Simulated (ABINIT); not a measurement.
# WS2 (Tungstenite): G0W0 with and without spin-orbit coupling

Wanted: the effect of spin-orbit coupling on the quasiparticle gap of WS2 (Tungstenite).

Program: ABINIT 10.8.3. Level of theory: PBE and many-body steps on it, plane waves. Results are calculated unless marked as measured.

## 1. The structure

The structure is hexagonal, space group P6_3/mmc (No. 194). Conventional cell: a = 3.153 Å, b = 3.153 Å, c = 12.323 Å, α = 90.00°, β = 90.00°, γ = 120.00°. Nearest to W lie 6 S at 2.40 Å. Nearest to S lie 3 W at 2.40 Å. Farther neighbours and most contacts between anions are not listed.

The cell and positions come from the Crystallography Open Database and are kept as given unless a step says otherwise. Spin-orbit coupling is left out unless a step names it.

## 2. Empty states on the mesh, 3×3×1 mesh, 289 bands

This step: ABINIT 10.8.3; DFT, PBE, plane waves, norm-conserving pseudopotentials.

The sums over transitions need many empty states on a uniform mesh; this step solves for them.

run.abi reads:

```
acell 3*1.0 Angstrom
rprim 
  3.153199999992 0.000000000002 0.000000000000
  -1.576599999998 2.730751303206 0.000000000000
  0.000000000000 0.000000000000 12.323000000000
ntypat 2
znucl 74 16
natom 6
typat 1 1 2 2 2 2
xred 
  0.333333333333 0.666666666667 0.250000000000
  0.666666666667 0.333333333333 0.750000000000
  0.333333333333 0.666666666667 0.622500000000
  0.666666666667 0.333333333333 0.122500000000
  0.333333333333 0.666666666667 0.877500000000
  0.666666666667 0.333333333333 0.377500000000
pp_dirpath "pseudos"
pseudos "W.upf, S.upf"
ecut 31
ngkpt 3 3 1
nshiftk 1
shiftk 0 0 0
kptopt 1
chksymbreak 0
iscf -2
irdden 1
istwfk *1
nband 289
nbdbuf 26
tolwfr 1e-09
nstep 60
prtvol 0
indata_prefix "in"
outdata_prefix "out"
tmpdata_prefix "tmp"
```

Launch:

```
OMP_NUM_THREADS=1 mpirun -n 3 abinit run.abi > log
```

Numbers of over 12 decimals in the logs are rounded to 6 here.

Output:

```text
.Version 10.8.3 of ABINIT. v10.8.2 released Aug 2026.

 Symmetries : space group P6_3/m m c (#194); Bravais hP (primitive hexag.)
[... echo of the input left out ...]
== DATASET  1 ==================================================================
-   mpi_nproc: 3, omp_nthreads: 1 (-1 if OMP is not activated)

--- !DatasetInfo
iteration_state: {dtset: 1, }
dimensions: {natom: 6, nkpt: 3, mband: 289, nsppol: 1, nspinor: 1, nspden: 1, mpw: 5917, }
cutoff_energies: {ecut:  31.0, pawecutdg:  -1.0, }
[...]
3.53358    3.53358    3.57314    3.59256    3.61143    3.61143    3.62757    3.62757
   3.66284    3.66286    3.66439    3.67303    3.68577    3.68584    3.72668    3.77518
   3.77939
 prteigrs : prtvol=0 or 1, do not print more k-points.

== END DATASET(S) ==============================================================
================================================================================

 -outvars: echo values of variables after computation  --------
            nband         289
             nkpt           3
          spgroup         194
 [... the other variables as echoed above ...]

 Calculation completed.
```

Elapsed: 85 s, on 3 MPI ranks of Arm Neoverse V2, shared host; peak memory 0.37 GiB; 4.3 min of CPU time.

Numbers from this step:

| Property | Result |
| --- | --- |
| gap | 1.305 eV |
| k of the valence top | 0, 0, 0 |
| k of the conduction bottom | 0.3333, 0.3333, 0 |
| least direct gap | 1.837 eV |
| k points computed | 3 |
| lowest point of the top converged band, above the valence top | 85.5556 eV |

On this mesh the gap is 1.305 eV.

The density comes from a self-consistent run that is not shown.

## 3. Screening, 3×3×1 mesh, 263 bands, screening to 182.3 eV

The RPA dielectric matrix is built and inverted for each q.

This step: RPA screening on PBE, plane waves, norm-conserving pseudopotentials.

Edit run.abi of step 2 so:

```diff
@@ -24,10 +24,11 @@
 chksymbreak 0
-iscf -2
-irdden 1
 istwfk *1
-nband 289
-nbdbuf 26
-tolwfr 1e-09
-nstep 60
-prtvol 0
+occopt 1
+irdwfk 1
+optdriver 3
+nband 263
+ecuteps 6.7
+inclvkb 0
+awtr 1
+symchi 1
 indata_prefix "in"
```

Launch:

```
OMP_NUM_THREADS=1 mpirun -n 4 abinit run.abi > log
```

Output:

```text
.Version 10.8.3 of ABINIT. v10.8.2 released Aug 2026.

 Symmetries : space group P6_3/m m c (#194); Bravais hP (primitive hexag.)
[... echo of the input left out ...]
== DATASET  1 ==================================================================
-   mpi_nproc: 4, omp_nthreads: 1 (-1 if OMP is not activated)

--- !DatasetInfo
iteration_state: {dtset: 1, }
dimensions: {natom: 6, nkpt: 3, mband: 263, nsppol: 1, nspinor: 1, nspden: 1, mpw: 5917, }
cutoff_energies: {ecut:  31.0, pawecutdg:  -1.0, }
electrons: {nelect:   5.20000000E+01, charge:   0.00000000E+00, occopt:   1.00000000E+00, tsmear:   1.00000000E-02, }

 SCREENING: Calculation of the susceptibility and dielectric matrices

 Based on a program developped by R.W. Godby, V. Olevano, G. Onida, and L. Reining.
 Incorporated in ABINIT by V. Olevano, G.-M. Rignanese, and M. Torrent.
.Using double precision arithmetic ; gwpc =  8

[... cell and pseudopotentials left out ...]
--------------------------------------------------------------------------------

 ==== K-mesh for the wavefunctions ====
 Number of points in the irreducible wedge :     3
[... list of points left out ...]
 Together with 24 symmetry operations and time-reversal symmetry
 yields     9 points in the full Brillouin Zone.

 ==== Q-mesh for the screening function ====
 Number of points in the irreducible wedge :     3
[... list of points left out ...]
 Together with 24 symmetry operations and time-reversal symmetry
 yields     9 points in the full Brillouin Zone.

 setmesh: FFT mesh size selected  =    20x   20x   90
          total number of points  =        36000

 vcoul_init : cutoff-mode = AUXILIARY_FUNCTION
 q-points for optical limit:   1
     1)      0.000010    0.000020    0.000030

- screening: taking advantage of time-reversal symmetry
- Maximum band index for partially occupied states nbvw = 26
- Remaining bands to be divided among processors   nbcw = 237
- Number of bands treated by each node ~59

 Number of electrons calculated from density =   52.0000; Expected =   52.0000
 average of density, n =  0.072620
 r_s =    1.4869
 omega_plasma =   25.9946 [eV]

 calculating chi0 at frequencies [eV] :
  1    0.000000E+00    0.000000E+00
  2    0.000000E+00    2.599465E+01

--------------------------------------------------------------------------------
  q-point number  1        q = ( 0.000000, 0.000000, 0.000000) [r.l.u.]
--------------------------------------------------------------------------------
[... chi0 elements left out ...]
 For q-point:  0.000010 0.000020 0.000030
  dielectric constant =  18.0319
  dielectric constant without local fields =  20.3938

  Average fulfillment of the sum rule on Im[epsilon] for q-point    1 :     89.26  [%]
[... wings left out ...]
  q-point number  2        q = ( 0.333333, 0.000000, 0.000000) [r.l.u.]
--------------------------------------------------------------------------------
[... chi0 elements left out ...]
  Average fulfillment of the sum rule on Im[epsilon] for q-point    2 :     86.98  [%]

 [... 1 further q-points ...]
```

The job ended after 27 s (4 MPI ranks; peak memory 1 GiB; 1.8 min of CPU time).

This step gave:

* ε∞ with local fields, on this mesh, along the program's q direction: 18.03
* the same without local fields: 20.39
* plasma frequency: 25.99 eV
* plane waves in the screening matrix: 603

Local fields lower ε∞ by 12 %. On a Γ-centred mesh this coarse the value itself is usually too large, while a short band sum pulls it down.

## 4. Scalar-relativistic

The self-energy is evaluated for the states that the input lists, and the levels follow from it, in one-shot runs by the linearised quasiparticle equation.

This step: G0W0 on PBE, plane waves, norm-conserving pseudopotentials.

Edit run.abi of step 3 so:

```diff
@@ -27,8 +27,17 @@
 irdwfk 1
-optdriver 3
+optdriver 4
 nband 263
+gwcalctyp 0
+ecutsigx 31
+symsigma 1
+nkptgw 2
+kptgw 
+  0.0000000000 0.0000000000 0.0000000000
+  0.3333333333 0.3333333333 0.0000000000
+bdgw 
+  25 28
+  25 28
 ecuteps 6.7
-inclvkb 0
-awtr 1
-symchi 1
+irdscr 1
+ppmodel 1
 indata_prefix "in"
```

Output:

```text
.Version 10.8.3 of ABINIT. v10.8.2 released Aug 2026.

 Symmetries : space group P6_3/m m c (#194); Bravais hP (primitive hexag.)
[... echo of the input left out ...]
== DATASET  1 ==================================================================
-   mpi_nproc: 4, omp_nthreads: 1 (-1 if OMP is not activated)

--- !DatasetInfo
iteration_state: {dtset: 1, }
dimensions: {natom: 6, nkpt: 3, mband: 263, nsppol: 1, nspinor: 1, nspden: 1, mpw: 5917, }
cutoff_energies: {ecut:  31.0, pawecutdg:  -1.0, }
electrons: {nelect:   5.20000000E+01, charge:   0.00000000E+00, occopt:   1.00000000E+00, tsmear:   1.00000000E-02, }

 SIGMA: Calculation of the GW corrections

 Based on a program developped by R.W. Godby, V. Olevano, G. Onida, and L. Reining.
 Incorporated in ABINIT by V. Olevano, G.-M. Rignanese, and M. Torrent.
.Using double precision arithmetic ; gwpc =  8

[... cell and pseudopotentials left out ...]
--------------------------------------------------------------------------------

 ==== K-mesh for the wavefunctions ====
 Number of points in the irreducible wedge :     3
[... list of points left out ...]
 Together with 24 symmetry operations and time-reversal symmetry
 yields     9 points in the full Brillouin Zone.

 ==== Q-mesh for screening function ====
 Number of points in the irreducible wedge :     3
[... list of points left out ...]
 Together with 24 symmetry operations and time-reversal symmetry
 yields     9 points in the full Brillouin Zone.

 vcoul_init : cutoff-mode = AUXILIARY_FUNCTION
 q-points for optical limit:   1
     1)      0.000010    0.000020    0.000030
 setmesh: FFT mesh size selected  =    25x   25x  120
          total number of points  =        75000

 Number of electrons calculated from density =   52.0000; Expected =   52.0000
 average of density, n =  0.072620
 r_s =    1.4869
 omega_plasma =   25.9946 [eV]

 === KS Band Gaps ===
  >>>> For spin  1
   Minimum direct gap =   1.8369 [eV], located at k-point      :   0.3333  0.3333  0.0000
   Fundamental gap    =   1.3050 [eV], Top of valence bands at :   0.0000  0.0000  0.0000
                                       Bottom of conduction at :   0.3333  0.3333  0.0000
 SIGMA fundamental parameters:
 PLASMON POLE MODEL  1
 number of plane-waves for SigmaX                 5885
 number of plane-waves for SigmaC and W            603
 number of plane-waves for wavefunctions          5885
 number of bands                                   263
 number of independent spin polarizations            1
 number of spinorial components                      1
 number of k-points in IBZ                           3
 number of q-points in IBZ                           3
 number of symmetry operations                      24
 number of k-points in BZ                            9
 number of q-points in BZ                            9
 number of frequencies for dSigma/dE                 9
 frequency step for dSigma/dE [eV]                0.25
 number of omega for Sigma on real axis              0
 max omega for Sigma on real axis  [eV]           0.00
 zcut for avoiding poles [eV]                     0.10

 EPSILON^-1 parameters (SCR file):
 dimension of the eps^-1 matrix on file            603
 dimension of the eps^-1 matrix used               603
 number of plane-waves for wavefunctions          5885
 number of bands                                   263
 number of q-points in IBZ                           3
 number of frequencies                               2
 number of real frequencies                          1
 number of imag frequencies                          1

 matrix elements of self-energy operator (all in [eV])

 Perturbative Calculation

--- !SelfEnergy_ee
iteration_state: {dtset: 1, }
kpoint     : [   0.000,    0.000,    0.000, ]
spin       : 1
KS_gap     :    2.311
QP_gap     :    2.828
Delta_QP_KS:    0.517
data: !SigmaeeData |
     Band     E0 <VxcDFT>   SigX SigC(E0)      Z dSigC/dE  Sig(E)    E-E0       E
       25   8.288 -14.437 -15.680   1.061   0.788  -0.269 -14.580  -0.143   8.145
       26   9.509 -15.563 -16.434   0.787   0.783  -0.276 -15.628  -0.066   9.443
       27  11.820 -15.231 -10.331  -4.326   0.786  -0.272 -14.780   0.452  12.271
       28  11.820 -15.231 -10.331  -4.326   0.786  -0.272 -14.780   0.452  12.271

--- !SelfEnergy_ee
iteration_state: {dtset: 1, }
kpoint     : [   0.333,    0.333,    0.000, ]
spin       : 1
KS_gap     :    1.837
QP_gap     :    2.530
Delta_QP_KS:    0.693
data: !SigmaeeData |
     Band     E0 <VxcDFT>   SigX SigC(E0)      Z dSigC/dE  Sig(E)    E-E0       E
       25   8.770 -15.016 -16.290   1.123   0.786  -0.272 -15.135  -0.119   8.651
       26   8.977 -15.446 -16.647   1.091   0.785  -0.274 -15.532  -0.086   8.891
       27  10.814 -16.352 -11.240  -4.339   0.785  -0.275 -15.746   0.607  11.421
       28  10.814 -16.352 -11.240  -4.339   0.785  -0.275 -15.746   0.607  11.421

== END DATASET(S) ==============================================================
================================================================================

 -outvars: echo values of variables after computation  --------
           etotal      0.0000000000E+00
            nband         263
             nkpt           3
          spgroup         194
 [... the other variables as echoed above ...]

 Calculation completed.
```

Run time: 29 s. Hardware: 4 MPI ranks; peak memory 1.2 GiB.

Numbers from this step:

```
G0W0 gap on the points computed              : 1.978 eV
starting gap on the mesh                     : 1.305 eV
k of the valence top                         : 0, 0, 0
k of the conduction bottom                   : 0.3333, 0.3333, 0
Z at the valence top                         : 0.783
Z at the conduction bottom                   : 0.785
least direct G0W0 gap on the computed points : 2.530 eV
```

The gap on the mesh goes from 1.31 eV to 1.98 eV, a correction of +0.67 eV.

## 5. Empty states on the mesh, 3×3×1 mesh, 578 bands

This step: DFT, PBE with spin-orbit coupling, plane waves, norm-conserving pseudopotentials.

Edit run.abi of step 4 so:

```diff
@@ -19,2 +19,3 @@
 ecut 31
+nspinor 2
 ngkpt 3 3 1
@@ -24,20 +25,10 @@
 chksymbreak 0
+iscf -2
+irdden 1
 istwfk *1
-occopt 1
-irdwfk 1
-optdriver 4
-nband 263
-gwcalctyp 0
-ecutsigx 31
-symsigma 1
-nkptgw 2
-kptgw 
-  0.0000000000 0.0000000000 0.0000000000
-  0.3333333333 0.3333333333 0.0000000000
-bdgw 
-  25 28
-  25 28
-ecuteps 6.7
-irdscr 1
-ppmodel 1
+nband 578
+nbdbuf 52
+tolwfr 1e-09
+nstep 60
+prtvol 0
 indata_prefix "in"
```

Launch:

```
OMP_NUM_THREADS=1 mpirun -n 3 abinit run.abi > log
```

Output:

```text
.Version 10.8.3 of ABINIT. v10.8.2 released Aug 2026.

 Symmetries : space group P6_3/m m c (#194); Bravais hP (primitive hexag.)
[... echo of the input left out ...]
== DATASET  1 ==================================================================
-   mpi_nproc: 3, omp_nthreads: 1 (-1 if OMP is not activated)

--- !DatasetInfo
iteration_state: {dtset: 1, }
dimensions: {natom: 6, nkpt: 3, mband: 578, nsppol: 1, nspinor: 2, nspden: 1, mpw: 5917, }
cutoff_energies: {ecut:  31.0, pawecutdg:  -1.0, }
[...]
3.66164    3.66165    3.66483    3.66483    3.66618    3.66621    3.67364    3.67365
   3.68555    3.68556    3.68592    3.68598    3.72637    3.72842    3.76619    3.76912
   3.77649    3.77889
 prteigrs : prtvol=0 or 1, do not print more k-points.

== END DATASET(S) ==============================================================
================================================================================

 -outvars: echo values of variables after computation  --------
            nband         578
             nkpt           3
          spgroup         194
 [... the other variables as echoed above ...]

 Calculation completed.
```

Elapsed: 14 min, on 3 MPI ranks; peak memory 0.77 GiB.

This step gave:

* gap: 1.233 eV
* k of the valence top: 0, 0, 0
* k of the conduction bottom: 0.3333, 0.3333, 0
* least direct gap: 1.649 eV
* k points computed: 3
* lowest point of the top converged band, above the valence top: 85.5129 eV

On this mesh the gap is 1.233 eV.

The density comes from a self-consistent run that is not shown, made with spin-orbit coupling and fully relativistic files.

## 6. Screening, 3×3×1 mesh, 526 bands, screening to 182.3 eV

This step: RPA screening on PBE with spin-orbit coupling, plane waves, norm-conserving pseudopotentials.

Edit run.abi of step 5 so:

```diff
@@ -25,10 +25,11 @@
 chksymbreak 0
-iscf -2
-irdden 1
 istwfk *1
-nband 578
-nbdbuf 52
-tolwfr 1e-09
-nstep 60
-prtvol 0
+occopt 1
+irdwfk 1
+optdriver 3
+nband 526
+ecuteps 6.7
+inclvkb 0
+awtr 1
+symchi 1
 indata_prefix "in"
```

Launch:

```
OMP_NUM_THREADS=1 mpirun -n 4 abinit run.abi > log
```

Output:

```text
.Version 10.8.3 of ABINIT. v10.8.2 released Aug 2026.

 Symmetries : space group P6_3/m m c (#194); Bravais hP (primitive hexag.)
[... echo of the input left out ...]
== DATASET  1 ==================================================================
-   mpi_nproc: 4, omp_nthreads: 1 (-1 if OMP is not activated)

--- !DatasetInfo
iteration_state: {dtset: 1, }
dimensions: {natom: 6, nkpt: 3, mband: 526, nsppol: 1, nspinor: 2, nspden: 1, mpw: 5917, }
cutoff_energies: {ecut:  31.0, pawecutdg:  -1.0, }
electrons: {nelect:   5.20000000E+01, charge:   0.00000000E+00, occopt:   1.00000000E+00, tsmear:   1.00000000E-02, }

 SCREENING: Calculation of the susceptibility and dielectric matrices

 Based on a program developped by R.W. Godby, V. Olevano, G. Onida, and L. Reining.
 Incorporated in ABINIT by V. Olevano, G.-M. Rignanese, and M. Torrent.
.Using double precision arithmetic ; gwpc =  8

[... cell and pseudopotentials left out ...]
--------------------------------------------------------------------------------

 ==== K-mesh for the wavefunctions ====
 Number of points in the irreducible wedge :     3
[... list of points left out ...]
 Together with 24 symmetry operations and time-reversal symmetry
 yields     9 points in the full Brillouin Zone.

 ==== Q-mesh for the screening function ====
 Number of points in the irreducible wedge :     3
[... list of points left out ...]
 Together with 24 symmetry operations and time-reversal symmetry
 yields     9 points in the full Brillouin Zone.

 setmesh: FFT mesh size selected  =    20x   20x   90
          total number of points  =        36000

 vcoul_init : cutoff-mode = AUXILIARY_FUNCTION
 q-points for optical limit:   1
     1)      0.000010    0.000020    0.000030

- screening: taking advantage of time-reversal symmetry
- Maximum band index for partially occupied states nbvw = 52
- Remaining bands to be divided among processors   nbcw = 474
- Number of bands treated by each node ~118

 Number of electrons calculated from density =   52.0000; Expected =   52.0000
 average of density, n =  0.072620
 r_s =    1.4869
 omega_plasma =   25.9946 [eV]

 calculating chi0 at frequencies [eV] :
  1    0.000000E+00    0.000000E+00
  2    0.000000E+00    2.599465E+01

--------------------------------------------------------------------------------
  q-point number  1        q = ( 0.000000, 0.000000, 0.000000) [r.l.u.]
--------------------------------------------------------------------------------
[... chi0 elements left out ...]
 For q-point:  0.000010 0.000020 0.000030
  dielectric constant =  18.9087
  dielectric constant without local fields =  21.3490

  Average fulfillment of the sum rule on Im[epsilon] for q-point    1 :     89.35  [%]
[... wings left out ...]
  q-point number  2        q = ( 0.333333, 0.000000, 0.000000) [r.l.u.]
--------------------------------------------------------------------------------
[... chi0 elements left out ...]
  Average fulfillment of the sum rule on Im[epsilon] for q-point    2 :     87.06  [%]

 [... 1 further q-points ...]
```

Wall time 3.2 min (4 MPI ranks); peak memory 3 GiB; 13 min of CPU time.

Numbers from this step:

```
ε∞ with local fields, on this mesh, along the program's q direction : 18.91
the same without local fields                                       : 21.35
plasma frequency                                                    : 25.99 eV
plane waves in the screening matrix                                 : 603
```

(Continued in part 2 of 2.)

[Paths, hosts, dates, memory and timing lines, banners, echoed tables and standing remarks are left out of the program output.]

[Logs are printed without paths, hosts, clocks, repeated set-up lines and the standing remarks that a program may print on its own settings, such as how far it seeks lower states.]

[Runs of the session that timed out or met a known fault of the program may be left out.]

[Hosts, paths, dates, database ids (printed as entryN), source tags and the programs' standing remarks are cut or masked in the printed files.]

[G0W0 gaps are taken among the corrected bands and points alone; a level outside them can change the order at an edge.]

[Where the unnamed code stands beside ABINIT at settings called matched, ABINIT's density can come from a denser mesh and the files from another edition; pairs whose starting gaps differed by over 0.03 eV were left out, so agreement reads better than it is.]
